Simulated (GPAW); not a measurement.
# Bulk plasmon energy and dispersion in hypothetical cubic GeBi₃ from the valence-electron density

In an electron energy-loss spectrum the bulk plasmon is usually the strongest feature after the zero-loss peak, and its energy reports the density of valence electrons. GeBi₃ is a hypothetical compound, since germanium and bismuth are not known to form compounds with each other. An estimate of its plasmon tells where to look in the spectrum of a film in which the phase is suspected, and how far the peak should move when electrons scattered through larger angles are collected.

## From free electrons to the loss peak

A free electron in a field of frequency ω responds only through its inertia. For density n this gives

ε(ω) = 1 − ω_p²/ω²

(ħω_p)² = 4πn (e²/4πε₀)(ħ²/m₀) = 8πn (e²/4πε₀)(ħ²/2m₀)

The loss function −Im(1/ε) peaks where ε = 0, that is, at ω_p.

At finite momentum transfer q the electrons' own velocities v matter. The Lindhard function can be written as an average over the Fermi sphere:

ε(q,ω) = 1 − ω_p² ⟨ 1/[(ω − v·q)² − (ħq²/2m₀)²] ⟩

We expand for small q and use ⟨(v·q)²⟩ = v_F²q²/5. To order q², the zero lies at

ω² = ω_p² + (3/5) v_F²q²

Opening the square root gives

ħω ≈ ħω_p + α ħ²q²/m₀, with α = 3E_F/(5ħω_p)

The mode can decay into electron-hole pairs once the fastest electrons keep pace with it, roughly beyond q_c ≈ ω_p/v_F. This condition neglects both the recoil term and the plasmon's own dispersion.

In a crystal, part of the response comes from interband transitions. If all valence electrons were bound with one frequency ω₀, then

ε = 1 − ω_p²/(ω² − ω₀²)

and the zero would move up to ω² = ω_p² + ω₀². Transitions above the plasmon act the other way: they add a positive term to ε and pull the zero down.

## The numbers for GeBi₃

| quantity | symbol | value | unit | origin |
| --- | --- | --- | --- | --- |
| volume of the cell | V | 115.6 | Å³ | from the cell |
| valence electrons in the cell: 3 Bi × 5 + 1 Ge × 4 (filled d shells not counted) | N | 19 | – | counted from the periodic table |
| origin of the cell | cell | relaxed in a database (semilocal DFT) | – | structure |
| k-point mesh of the calculation | k | 8×8×8 | – | setting of the run |
| cutoff for local fields | E_LF | 50 | eV | setting of the run |
| broadening | η | 0.1 | eV | setting of the run |
| smallest momentum transfer computed | q_1 | 0.2031 | 1/Å | set by the mesh and the cell |
| larger momentum transfer, same direction | q_2 | 0.8125 | 1/Å | set by the mesh and the cell |
| highest computed band above the Fermi level | E_top | 27.5 | eV | computed [1] |
| width of the computed loss peak at six tenths of its height | w | 3.3 | eV | computed [1] |

[1] Computed: GPAW 26.7.0, DFT, PBE, plane-wave PAW (GPAW data sets), scalar-relativistic, linear-response TDDFT, finite momentum transfer.

Constants: ħ^2/2m_0 = 3.81 eV Å²; e^2/4πε_0 = 14.4 eV Å; a_B = 0.52918 Å.

The cell holds 19 valence electrons, with filled d shells left out:

n = N/V = 19 / 115.6 Å³ = 0.1644 Å⁻³

The odd count means that, without magnetic order, at least one band is partly filled, so the crystal is a metal. The plasma energy follows, with eV Å times eV Å² times Å⁻³ giving eV²:

ħω_p = √(8π × 0.1644 × 14.4 × 3.81) eV = 15.06 eV

The density parameter lies in the range of ordinary metals:

r_s = [3/(4π × 0.1644)]^(1/3) / 0.52918 = 2.14

The dispersion needs the Fermi wavenumber and energy:

k_F = (3π²n)^(1/3) = (3π² × 0.1644)^(1/3) Å⁻¹ = 1.695 Å⁻¹

E_F = (ħ²/2m₀)k_F² = 3.81 × 1.695² eV = 10.95 eV

α = 3 × 10.95 / (5 × 15.06) = 0.436

With ħ²/m₀ = 2 × 3.81 eV Å², the critical wavenumber is

q_c ≈ ħω_p/(ħ²k_F/m₀) = 15.06 / (2 × 3.81 × 1.695) Å⁻¹ = 1.17 Å⁻¹

Both momentum transfers considered here lie below it. At the smaller one,

E_pl(q₁) = 15.06 + 0.436 × 2 × 3.81 × 0.2031² = 15.20 eV

and between the two the peak rises by

ΔE = 0.436 × 2 × 3.81 × (0.8125² − 0.2031²) = 2.06 eV

| step | symbol | value | unit |
| --- | --- | --- | --- |
| valence-electron density | n | 0.1644 | 1/Å³ |
| free-electron plasma energy | ħω_p | 15.06 | eV |
| density parameter | r_s | 2.14 | – |
| Fermi wavenumber | k_F | 1.695 | 1/Å |
| Fermi energy | E_F | 10.95 | eV |
| dispersion coefficient | α | 0.436 | – |
| critical wavenumber | q_c | 1.17 | 1/Å |
| plasmon energy at the smallest q | E_pl(q_1) | 15.20 | eV |
| rise of the plasmon energy from q₁ to q₂ | ΔE | 2.06 | eV |

## Against a fuller calculation

The reference is a computed loss function, not a measurement. It uses PBE bands and the random-phase approximation (RPA) with local fields; the starting structure came from the Materials Project. The peak position is the maximum after Gaussian smoothing, because a finite k mesh leaves the raw curve jagged.

| quantity | estimate | reference | unit | estimate less reference |
| --- | --- | --- | --- | --- |
| plasmon energy at the smallest q, against the maximum of the smoothed loss function (RPA with local fields) | 15.20 | 16.7 (a) | eV | −1.5 (−9.0 %) |
| rise from q₁ to q₂, against the shift of the smoothed loss maximum | 2.06 | 2.0 (a) | eV | +0.060 |

(a) Full calculation, as in [1].

**The position.** The estimate is 1.5 eV too low. This is nearly half the computed peak's width of 3.3 eV, so uncertainty in locating the maximum may account for part of the miss, but hardly for all of it. The cell volume cannot explain it, because both calculations use the same structure.

Interband transitions below the plasmon have the right sign. For small ω₀ the formula above gives a lift of about ħω₀²/(2ω_p), so a lift of 1.5 eV needs a typical transition energy of roughly 7 eV. The formula lumps all transitions into a single frequency, so it shows that this cause has the right sign and could have the right size, not that it accounts for the miss.

An alternative is that more than 19 electrons take part effectively. Since ω_p varies as √n, this would require about four extra electrons per cell if it were the only cause. The peak position alone cannot decide between the two. Polarisation of the d shells pulls the plasmon down and cannot explain the miss. The reference also omits transitions to bands more than 27.5 eV above the Fermi level; including them would lower its peak slightly and close a little of the gap.

**The rise.** The two values differ by only 0.06 eV. The agreement is closer than either side warrants: the broad maxima are less sharply fixed than this, and at q₂ the expansion parameter (q/q_c)² is already about one half, so the neglected q⁴ terms may amount to a few tenths of an eV. Nor does the agreement confirm the electron count, because α varies only as n^(1/6). Both calculations leave out the exchange-correlation kernel, which lowers the dispersion in real solids, so a measured rise would probably be smaller.

## What to expect in a spectrum

The density estimate places the plasmon near 15 eV, and the fuller calculation favours 16.7 eV. A search should therefore cover both values and allow for a peak a few eV wide, moving up by about 2 eV between q₁ and q₂. Semilocal DFT can misjudge a cell volume by a few per cent; 3 % would shift the plasmon by about 0.2 eV.

The free-electron model gives no account of the width. Below q_c it has no pair decay, whereas a crystal offers interband decay at any q. Beyond q_c the simple dispersion law should not be used at all.

## A neighbouring quantity: the surface plasmon

At a flat surface facing vacuum, the same dielectric function gives a surface plasmon where ε = −1. For free electrons its energy is the bulk plasma energy divided by the square root of two. Measuring or computing it would help to separate the two explanations of the miss. Extra effective electrons would raise the surface and bulk modes by the same percentage. Interband transitions lying well below both modes would add the same amount to each squared energy, and so raise the surface mode by the larger percentage.

Wall times in the study that this comes from, which may hold more runs than are used here (GPAW, PBE, GeBi3, 4 atoms, cutoff 450 eV), on shared hosts:

| run | k-mesh | local-field cutoff | hardware | wall time |
| --- | --- | --- | --- | --- |
| SCF | 5×5×5 | – | 1 thread of Arm Neoverse V2 | 15 s |
| SCF | 5×5×5 | – | 1 thread of Arm Neoverse V1 | 18 s |
| states at fixed density | 8×8×8 | – | 1 thread of Arm Neoverse V1 | 3.6 min |
| states at fixed density | 8×8×8 | – | 1 thread of Arm Neoverse V2 | 61 s |
| dielectric function | 8×8×8 | 50 eV | 1 thread of Arm Neoverse V2 | 17 s |
| loss spectrum | 8×8×8 | 50 eV | 1 thread of Arm Neoverse V1 | 3.7 min |

Each time is that of one step. Some steps read the files of earlier runs, which need not all be listed here.
